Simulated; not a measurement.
# The valence band of FeGe as photoemission sees it, part 2 of 3

Aim: the valence spectrum of FeGe from He I to hard X-rays, and which orbitals make each feature.

DFT, PBEsol, plane-wave PAW, default files, scalar-relativistic (the session's first sound run).

So far, pressure (GPa): step 2 (the base run) -9.95.

The database entry behind the starting cell differs from later determinations by our own check (about 0.2 % short), so it need not match the best structure at ambient conditions.

In doubt: warnings of the run leave room for a lower electronic state (step 4), so energies may not be the lowest and differences between runs may mislead.

### Step 4. Antiparallel moments

This step: DFT, PBEsol, plane-wave PAW, default files, scalar-relativistic.

The spectrum can hang on the magnetic order, so an antiparallel start is tried.

Input file input.yaml:

```yaml
crystal:
  lattice:
    - [4.689, 0.0, 0.0]
    - [0.0, 4.689, 0.0]
    - [0.0, 0.0, 4.689]
  atoms:
    - { symbol: Ge, position: [0.158, 0.342, 0.658] }
    - { symbol: Ge, position: [0.342, 0.658, 0.158] }
    - { symbol: Ge, position: [0.658, 0.158, 0.342] }
    - { symbol: Ge, position: [0.842, 0.842, 0.842] }
    - { symbol: Fe, position: [0.865, 0.635, 0.365], spin: 3.0 }
    - { symbol: Fe, position: [0.635, 0.365, 0.865], spin: -3.0 }
    - { symbol: Fe, position: [0.365, 0.865, 0.635], spin: 3.0 }
    - { symbol: Fe, position: [0.135, 0.135, 0.135], spin: -3.0 }
magnetization:
  spin_polarized: true
kpoints:
  mp_grid: { grid: [8, 8, 8] }
  band_path:
    path:
      - [[0.0, 0.0, 0.0], [0.0, 0.5, 0.0], [0.5, 0.5, 0.0], [0.0, 0.0, 0.0], [0.5, 0.5, 0.5], [0.0, 0.5, 0.0]]
      - [[0.5, 0.5, 0.5], [0.5, 0.5, 0.0], [0.5, 0.0, 0.0]]
    npoints: 12
scf:
  occupations: { method: fermi_dirac, width: 0.05 }
  n_extra_bands: 20
hamiltonian:
  xc: pbesol
  pseudopotentials: { kind: paw }
output:
  forces: true
  stress: true
  dos:
    projected: true
    de: 0.05
    e_range: [-36, 12]
    nscf_kmesh: { grid: [12, 12, 12] }
  fatbands: true
```

Command:

```console
$ dft run input.yaml --threads 4 --pin off --max-ram 8192MiB --backend cpu --events-out ev --progress --plain --runs-dir out
```

Run time: 7.4 min. Hardware: 4 threads of Arm Neoverse V2, shared host; peak memory 3.5 GiB; 29 min of CPU time.

This step gave:

```
free energy             : -34810.5925 eV
energy at zero smearing : -34810.5600 eV
smearing term TS        : 0.06512 eV
Fermi energy            : 16.57 eV
absolute magnetization  : 3.745 μB
site moments            : 0.002961, -0.002954, 0.002961, -0.002954, 0.8446, -0.8448, 0.8446, -0.8448 μB
symmetry operations     : 2
pressure                : -10.94 GPa
DOS at the Fermi level  : 4.684 states/eV/cell
```

The electronic bands at the labelled points (eV, zero at the Fermi level; # counts the bands kept):

```tsv
point	up #23	up #24	up #25	up #26	down #23	down #24	down #25	down #26
Γ	-0.18	0.06	0.18	0.37	-0.18	0.06	0.18	0.37
halfway	-0.15	-0.08	0.07	0.37	-0.15	-0.08	0.07	0.37
X	-0.20	-0.07	0.07	0.09	-0.20	-0.07	0.07	0.09
halfway	-0.32	-0.26	0.23	0.23	-0.32	-0.26	0.23	0.23
M	-0.39	-0.39	0.45	0.45	-0.39	-0.39	0.45	0.45
halfway	-0.22	-0.17	0.07	0.30	-0.22	-0.17	0.07	0.30
Γ	-0.18	0.06	0.18	0.37	-0.18	0.06	0.18	0.37
halfway	-0.31	-0.15	0.12	0.16	-0.43	-0.25	0.12	0.41
R	-0.39	-0.39	0.09	0.09	-0.39	-0.39	0.09	0.09
halfway	-0.37	-0.27	0.12	0.25	-0.37	-0.27	0.12	0.25
X	-0.20	-0.07	0.07	0.09	-0.20	-0.07	0.07	0.09
jump to R	-0.39	-0.39	0.09	0.09	-0.39	-0.39	0.09	0.09
halfway	-0.40	-0.40	0.23	0.23	-0.40	-0.40	0.23	0.23
M	-0.39	-0.39	0.45	0.45	-0.39	-0.39	0.45	0.45
halfway	-0.24	-0.24	0.16	0.16	-0.24	-0.24	0.16	0.16
X1	-0.08	-0.08	0.07	0.07	-0.08	-0.08	0.07	0.07
```

Of the projections kept (Ge s, Ge p, Fe s, Fe d, not projected), the largest for each band there; the rest of the weight can lie on other orbitals:

```tsv
point	up #23	up #24	up #25	up #26	down #23	down #24	down #25	down #26
Γ	Fe d 0.95	Fe d 0.96	Fe d 0.85	Fe d 0.86	Fe d 0.95	Fe d 0.96	Fe d 0.85	Fe d 0.86
X	Fe d 0.94	Fe d 0.87	Fe d 0.88	Fe d 0.91	Fe d 0.94	Fe d 0.87	Fe d 0.88	Fe d 0.91
M	Fe d 0.94	Fe d 0.94	Fe d 0.79	Fe d 0.79	Fe d 0.94	Fe d 0.94	Fe d 0.79	Fe d 0.79
Γ	Fe d 0.95	Fe d 0.96	Fe d 0.85	Fe d 0.86	Fe d 0.95	Fe d 0.96	Fe d 0.85	Fe d 0.86
R	Fe d 0.94	Fe d 0.94	Fe d 0.89	Fe d 0.89	Fe d 0.94	Fe d 0.94	Fe d 0.89	Fe d 0.89
X	Fe d 0.94	Fe d 0.87	Fe d 0.88	Fe d 0.91	Fe d 0.94	Fe d 0.87	Fe d 0.88	Fe d 0.91
```

The DOS has structure finer than the step of the table below, so its rows give means over 2 eV, whole bins alone (the curve runs from -26.1 to 9.32 eV). Peaks (eV: height): total -24.5: 260; Fe 3d -2.1: 12.1, -0.9: 11.5, -0.4: 11.1, 0.1: 15.1; Ge 4p -4.4: 3.25, -3.4: 3.43, -2.1: 2.73, 3.0: 2.75; Ge 4s -10.6: 1.44, -9.2: 1.64, -7.5: 1.71, 1.7: 0.926; Fe 4s 4.7: 0.724, 5.8: 0.840, 7.3: 0.986, 7.8: 1.03.

* holds the states left over by the projection beside any projected weight of its own. Table of DOS by E, zero at the Fermi level; means over each step; values in states/eV/cell:

```tsv
E (eV)	total	Fe 3d	Ge 4p	Ge 4s	Fe 4s	Fe 4p*	Ge 3d
-24	20.0	0.00809	0.00511	0.00152	0.00483	9.4e-4	20.0
-22	0	0	0	0	0	0	0
-20	0	0	0	0	0	0	0
-18	0	0	0	0	0	0	0
-16	0	0	0	0	0	0	0
-14	0.0272	6.9e-5	9.0e-4	0.0129	0.0133	1.7e-5	0
-12	0.897	0.0131	0.155	0.475	0.248	0.00481	0
-10	1.48	0.0845	0.356	0.888	0.133	0.0143	0.00101
-8	1.60	0.232	0.324	0.950	0.0778	0.0141	0.00133
-6	1.63	0.329	0.999	0.104	0.186	0.0147	0.00101
-4	3.79	1.51	1.84	0.204	0.174	0.0557	0.00262
-2	9.55	7.53	1.49	0.144	0.142	0.236	0.00652
0	7.84	7.05	0.490	0.144	0.0358	0.114	0.00330
2	4.06	2.02	1.23	0.581	0.134	0.0998	0.00111
4	3.54	0.704	1.83	0.268	0.454	0.288	0.00133
6	2.96	0.252	1.44	0.0734	0.631	0.565	0.00101
8	3.08	0.109	0.746	0.0661	0.683	1.48	5.4e-4
```

Simulated valence spectra by photon energy, shown to 13 eV, since a deeper line would dwarf them at some energies; the 100 % can be that line's tail at the edge; this run's widths, added to any smearing of the DOS itself: Gaussian 0.3 eV, Lorentzian 0.05 eV. Intensity against binding energy, zero at the Fermi level; values in % of the maximum within 13 eV:

```tsv
binding energy (eV)	21.2 eV	150 eV	1486.7 eV	5950 eV
-1.0	0.472	0.518	0.500	0.249
-0.5	1.09	1.22	1.12	0.495
0.0	28.3	32.6	28.5	11.1
0.5	77.9	90.7	77.8	27.5
1.0	71.5	82.6	71.2	24.9
1.5	72.3	76.1	71.8	33.1
2.0	99.1	99.3	99.0	52.9
2.5	70.1	64.1	71.9	51.5
3.0	44.4	34.7	44.8	37.1
3.5	34.1	20.1	35.0	38.4
4.0	29.0	14.1	31.2	40.9
4.5	27.3	9.95	29.0	41.2
5.0	23.7	8.98	26.8	40.7
5.5	23.7	7.37	26.1	40.0
6.0	11.3	2.86	12.9	21.4
6.5	5.03	1.05	5.75	9.66
7.0	0.441	0.274	1.13	2.72
7.5	4.48	4.07	23.1	68.0
8.0	4.65	3.28	21.1	61.5
8.5	7.36	4.01	29.7	85.9
9.0	9.12	3.95	34.4	99.2
9.5	1.97	0.882	7.95	23.1
10.0	3.07	1.40	15.7	47.6
10.5	5.25	2.22	29.0	89.3
11.0	3.44	1.48	21.1	64.9
11.5	-	0.999	15.4	47.3
12.0	-	0.728	11.8	36.5
12.5	-	0.515	8.48	26.6
```

Maxima picked by a test of local sharpness, so broad peaks and shoulders can be missing; peaks within 0.45 eV of a curve's cut are left out. Valence peaks, by row, the first 40 of 42 rows:

```tsv
photon energy (eV)	binding energy (eV)	height (% of the maximum within 13 eV)	main shell	its share (%)
21.2	10.55	5.3	Ge 4p	84.02
21.2	9	9.194	Ge 4p	76.85
21.2	7.6	4.892	Fe 3d	52.74
21.2	5.4	25.74	Ge 4p	76.21
21.2	5	23.87	Ge 4p	71.51
21.2	4.35	32.79	Ge 4p	71.07
21.2	3.85	30.53	Ge 4p	60.05
21.2	3.35	41.04	Ge 4p	50.82
21.2	2.05	100	Fe 3d	79.54
21.2	0.8	80.58	Fe 3d	94.13
21.2	0.4	78.92	Fe 3d	93.39
150	24.5	1533	Ge 3d	99.97
150	7.55	4.337	Fe 3d	74.62
150	4.95	9.051	Fe 3d	89.83
150	3.8	15.82	Fe 3d	94.34
150	2	100	Fe 3d	98.94
150	0.8	94.09	Fe 3d	99.61
150	0.4	91.45	Fe 3d	99.58
1487	24.5	4009	Ge 3d	99.98
1487	10.55	29.44	Ge 4s	79.3
1487	9	34.66	Ge 4s	72.47
1487	7.55	24.8	Ge 4s	79.88
1487	5.4	28.19	Ge 4p	57.47
1487	5	26.99	Ge 4p	52.23
1487	4.35	35.09	Ge 4p	54.84
1487	3.85	32.29	Ge 4p	46.89
1487	3.35	41.94	Fe 3d	46.7
1487	2.05	100	Fe 3d	77.86
1487	0.8	80.36	Fe 3d	92.39
1487	0.4	78.98	Fe 3d	91.35
5950	24.5	1162	Ge 3d	99.88
5950	10.55	90.6	Ge 4s	89.06
5950	9	100	Ge 4s	86.81
5950	7.55	73	Ge 4s	93.78
5950	5.4	42.79	Ge 4p	50.48
5950	5	41.01	Ge 4p	45.84
5950	4.35	49.54	Ge 4p	51.8
5950	3.35	43.66	Ge 4p	52.61
5950	2.5	52.01	Ge 4p	39.87
5950	2.1	55.36	Ge 4p	40.07
```

Spectra as before, but with a recipe of its own (widths, and in some runs the light), which changes peak heights and what is resolved: Gaussian 0.3 eV, Lorentzian 0.05 eV plus 0 times the binding energy, unpolarised light, analyser at 90°, Fermi edge at 20 K; some photon energies differ too.

The two runs compared:

```tsv
quantity	this run	base run	difference
DOS at the Fermi level (states/eV/cell)	4.6842	6.6947	-2.01
```

### Step 5. With LDA

This step: DFT, LDA, plane-wave PAW, default files, scalar-relativistic.

The run is repeated with LDA on the same cell, to see how much the levels hang on the functional.

input.yaml, as its differences from that of step 4:

```diff
@@ -11,5 +11,5 @@
     - { symbol: Fe, position: [0.865, 0.635, 0.365], spin: 3.0 }
-    - { symbol: Fe, position: [0.635, 0.365, 0.865], spin: -3.0 }
+    - { symbol: Fe, position: [0.635, 0.365, 0.865], spin: 3.0 }
     - { symbol: Fe, position: [0.365, 0.865, 0.635], spin: 3.0 }
-    - { symbol: Fe, position: [0.135, 0.135, 0.135], spin: -3.0 }
+    - { symbol: Fe, position: [0.135, 0.135, 0.135], spin: 3.0 }
 magnetization:
@@ -27,3 +27,3 @@
 hamiltonian:
-  xc: pbesol
+  xc: lda
   pseudopotentials: { kind: paw }
```

Elapsed: 1.8 min, on 4 threads; peak memory 1.2 GiB.

Numbers from this step:

```yaml
free_energy: -34544.1767 eV
energy_at_zero_smearing: -34544.1471 eV
smearing_term_ts: 0.05925 eV
fermi_energy: 16.35 eV
magnetization: 4.105 μB
absolute_magnetization: 4.948 μB
site_moments: -0.04649, -0.04649, -0.04649, -0.04649, 1.106, 1.106, 1.106, 1.106 μB
symmetry_operations: 12
pressure: -15.17 GPa
share_of_occupied_states_in_no_projected_shell: 0.0077 of the occupied states in the window
dos_at_the_fermi_level: 6.630 states/eV/cell
```

The electronic bands at the labelled points (eV, zero at the Fermi level; # counts the bands kept):

```tsv
point	up #25	up #26	up #27	up #28	down #20	down #21	down #22	down #23
Γ	-0.18	-0.18	-0.18	1.76	0.14	0.14	0.14	0.27
halfway	-0.36	-0.31	0.72	1.03	-0.23	-0.01	0.17	0.28
X	-0.48	-0.48	0.89	0.89	-0.61	0.02	0.02	0.33
halfway	-0.38	-0.38	0.79	0.79	-0.54	-0.22	-0.22	0.19
M	-0.02	-0.02	0.25	0.25	-0.58	-0.52	-0.52	0.04
halfway	-0.50	-0.24	0.58	0.95	-0.24	-0.17	-0.04	0.19
Γ	-0.18	-0.18	-0.18	1.76	0.14	0.14	0.14	0.27
halfway	-0.56	-0.23	0.33	1.07	-0.27	-0.17	-0.08	-0.02
R	-0.31	-0.31	-0.31	-0.31	-0.27	-0.12	-0.12	-0.12
halfway	-0.42	-0.42	0.51	0.51	-0.47	-0.22	-0.22	0.08
X	-0.48	-0.48	0.89	0.89	-0.61	0.02	0.02	0.33
jump to R	-0.31	-0.31	-0.31	-0.31	-0.27	-0.12	-0.12	-0.12
halfway	-0.31	-0.31	0.08	0.08	-0.37	-0.36	-0.36	-0.03
M	-0.02	-0.02	0.25	0.25	-0.58	-0.52	-0.52	0.04
halfway	-0.41	-0.41	0.61	0.61	-0.56	-0.17	-0.17	0.17
X1	-0.48	-0.48	0.89	0.89	-0.61	0.02	0.02	0.33
```

Of the projections kept (Ge s, Ge p, Fe s, Fe d, not projected), the largest for each band there; the rest of the weight can lie on other orbitals:

```tsv
point	up #25	up #26	up #27	up #28	down #20	down #21	down #22	down #23
Γ	Fe d 0.86	Fe d 0.86	Fe d 0.86	Fe d 0.39	Fe d 0.88	Fe d 0.88	Fe d 0.88	Fe d 0.98
X	Fe d 0.87	Fe d 0.87	Fe d 0.54	Fe d 0.54	Fe d 0.95	Fe d 0.98	Fe d 0.98	Fe d 0.90
M	Fe d 0.70	Fe d 0.70	Fe d 0.73	Fe d 0.73	Fe d 0.95	Fe d 0.93	Fe d 0.93	Fe d 0.96
Γ	Fe d 0.86	Fe d 0.86	Fe d 0.86	Fe d 0.39	Fe d 0.88	Fe d 0.88	Fe d 0.88	Fe d 0.98
R	Fe d 0.88	Fe d 0.88	Fe d 0.88	Fe d 0.88	Fe d 0.94	Fe d 0.94	Fe d 0.94	Fe d 0.94
X	Fe d 0.87	Fe d 0.87	Fe d 0.54	Fe d 0.54	Fe d 0.95	Fe d 0.98	Fe d 0.98	Fe d 0.90
```

The two runs compared:

```tsv
quantity	this run	base run	difference
DOS at the Fermi level (states/eV/cell)	6.6303	6.6947	-0.0644
```

Of the bands kept, 7 cross the Fermi level on this path, both spins counted.

### Step 6. With r²SCAN

This step: DFT, r2SCAN, plane-wave PAW, default files, scalar-relativistic.

The run is repeated with r²SCAN on the same cell, to see how much the levels hang on the functional.

input.yaml, as its differences from that of step 5:

```diff
@@ -27,3 +27,3 @@
 hamiltonian:
-  xc: lda
+  xc: r2scan
   pseudopotentials: { kind: paw }
```

It took 3.5 min on 4 threads; peak memory 1.6 GiB.

This step gave:

- free energy: -35154.2099 eV
- energy at zero smearing: -35154.1898 eV
- smearing term TS: 0.04019 eV
- Fermi energy: 17.07 eV
- magnetization: 7.766 μB
- absolute magnetization: 9.884 μB
- site moments: -0.08548, -0.08548, -0.08548, -0.08548, 2.176, 2.176, 2.176, 2.176 μB
- pressure: 2.504 GPa
- share of occupied states in no projected shell: 0.0084 of the occupied states in the window
- DOS at the Fermi level: 4.824 states/eV/cell

Electronic bands along the path, in eV, zero at the Fermi level; # counts the bands kept:

```tsv
point	up #27	up #28	up #29	up #30	down #21	down #22	down #23	down #24
Γ	-1.67	1.12	1.12	1.12	0.54	0.54	0.81	0.81
halfway	-0.24	0.02	0.39	0.63	0.37	0.68	0.74	0.76
X	-0.23	-0.23	-0.10	-0.10	0.46	0.46	0.70	0.70
halfway	-0.36	-0.36	1.00	1.00	0.13	0.13	0.63	0.63
M	-0.91	-0.91	0.57	0.57	-0.24	-0.24	0.55	0.55
halfway	-0.44	-0.05	0.49	1.02	0.17	0.41	0.62	0.74
Γ	-1.67	1.12	1.12	1.12	0.54	0.54	0.81	0.81
halfway	-0.91	0.06	0.25	1.44	0.07	0.42	0.43	0.57
R	-1.68	-1.68	4.13	4.13	0.02	0.02	0.02	0.02
halfway	-0.64	-0.64	0.98	0.98	0.14	0.14	0.48	0.48
X	-0.23	-0.23	-0.10	-0.10	0.46	0.46	0.70	0.70
jump to R	-1.68	-1.68	4.13	4.13	0.02	0.02	0.02	0.02
halfway	-1.23	-1.23	1.85	1.85	-0.06	-0.06	0.37	0.37
M	-0.91	-0.91	0.57	0.57	-0.24	-0.24	0.55	0.55
halfway	-0.44	-0.44	1.12	1.12	0.21	0.21	0.58	0.58
X1	-0.23	-0.23	-0.10	-0.10	0.46	0.46	0.70	0.70
```

Of the projections kept (Ge s, Ge p, Fe s, Fe d, not projected), the largest for each band there; the rest of the weight can lie on other orbitals:

```tsv
point	up #27	up #28	up #29	up #30	down #21	down #22	down #23	down #24
Γ	Fe d 0.81	Ge p 0.43	Ge p 0.43	Ge p 0.43	Fe d 0.91	Fe d 0.91	Fe d 0.99	Fe d 0.99
X	Fe d 0.57	Fe d 0.57	Fe d 0.41	Fe d 0.41	Fe d 0.97	Fe d 0.97	Fe d 0.91	Fe d 0.91
M	Fe d 0.63	Fe d 0.63	Fe d 0.44	Fe d 0.44	Fe d 0.92	Fe d 0.92	Fe d 0.96	Fe d 0.96
Γ	Fe d 0.81	Ge p 0.43	Ge p 0.43	Ge p 0.43	Fe d 0.91	Fe d 0.91	Fe d 0.99	Fe d 0.99
R	Fe d 0.85	Fe d 0.85	Ge p 0.67	Ge p 0.67	Fe d 0.92	Fe d 0.92	Fe d 0.92	Fe d 0.92
X	Fe d 0.57	Fe d 0.57	Fe d 0.41	Fe d 0.41	Fe d 0.97	Fe d 0.97	Fe d 0.91	Fe d 0.91
```

Simulated valence spectra by photon energy, shown to 13 eV, since a deeper line would dwarf them at some energies; the 100 % can be that line's tail at the edge; this run's widths, added to any smearing of the DOS itself: Gaussian 0.45 eV, Lorentzian 0.2 eV. Intensity against binding energy, zero at the Fermi level; values in % of the maximum within 13 eV:

```tsv
binding energy (eV)	21.2 eV	40.8 eV	1486.7 eV	5414.7 eV
-1.0	1.57	1.52	1.76	1.45
-0.5	3.77	3.69	4.12	3.49
0.0	23.1	22.6	25.2	22.7
0.5	41.9	41.5	44.4	36.4
1.0	43.6	43.6	44.5	31.2
1.5	62.5	61.5	63.0	42.4
2.0	83.4	81.5	83.5	55.4
2.5	98.9	99.1	98.8	62.8
3.0	80.5	77.4	81.3	57.7
3.5	83.9	80.3	85.1	61.6
4.0	67.6	61.3	69.4	56.4
4.5	48.3	36.9	51.7	55.0
5.0	36.4	22.3	41.1	54.5
5.5	28.4	14.9	33.3	49.5
6.0	25.4	12.0	31.0	49.8
6.5	18.7	7.98	23.3	39.3
7.0	10.3	3.79	13.6	24.6
7.5	3.91	1.64	6.14	12.3
8.0	3.41	2.65	12.3	35.2
8.5	5.80	4.45	23.8	70.6
9.0	6.68	4.28	26.6	79.4
9.5	8.41	4.48	32.7	98.0
10.0	7.00	3.28	27.5	82.9
10.5	2.89	1.48	13.4	40.7
11.0	2.81	1.92	21.9	69.6
11.5	-	2.07	27.7	88.9
12.0	-	1.48	21.7	69.4
12.5	-	1.05	16.4	52.6
```

Maxima picked by a test of local sharpness, so broad peaks and shoulders can be missing; peaks within 0.45 eV of a curve's cut are left out. Valence peaks, by row:

```tsv
photon energy (eV)	binding energy (eV)	height (% of the maximum within 13 eV)	main shell	its share (%)
21.2	9.65	8.586	Ge 4p	66.98
21.2	3.6	84.93	Fe 3d	81.94
21.2	2.55	100	Fe 3d	85.97
21.2	0.55	42	Fe 3d	85
40.8	25.5	84.62	Ge 3d	99.6
40.8	3.6	81.23	Fe 3d	98.63
40.8	2.55	100	Fe 3d	98.98
1487	25.5	2844	Ge 3d	99.98
1487	11.45	27.87	Ge 4s	76.12
1487	9.65	33.29	Ge 4s	69.94
1487	3.6	86.17	Fe 3d	75.85
1487	2.55	100	Fe 3d	80.75
1487	0.5	44.51	Fe 3d	75.23
5415	25.5	1121	Ge 3d	99.9
5415	11.45	89.54	Ge 4s	86.86
5415	9.65	100	Ge 4s	85.38
5415	6.05	50.04	Ge 4p	50.58
5415	5	54.56	Ge 4p	52.67
5415	4.4	55.17	Ge 4p	49.06
5415	3.65	62.8	Ge 4p	38.46
5415	2.65	64.76	Fe 3d	36.57
5415	0.4	36.88	Ge 4s	42.24
```

Spectra as before, but with a recipe of its own (widths, and in some runs the light), which changes peak heights and what is resolved: Gaussian 0.45 eV, Lorentzian 0.2 eV plus 0 times the binding energy, unpolarised light, analyser at 60°, Fermi edge at 20 K; some photon energies differ too.

Side by side:

```tsv
quantity	this run	base run	difference
DOS at the Fermi level (states/eV/cell)	4.8238	6.6947	-1.87
```

(Part 2 of 3 ends here.)

[Logs are printed without paths, hosts, clocks, repeated set-up lines and the standing remarks that a program may print on its own settings, such as how far it seeks lower states.]

[Hosts, paths, dates, database ids (printed as entryN), source tags and the programs' standing remarks are cut or masked in the printed files.]

[Maps of the electrostatic potential energy from the program leave out the sawtooth potential of an applied field or a dipole correction, so their vacuum need not be flat; work functions include it.]

[Peak lists hold at most the 14 tallest peaks of each spectrum; further lines can be left out.]
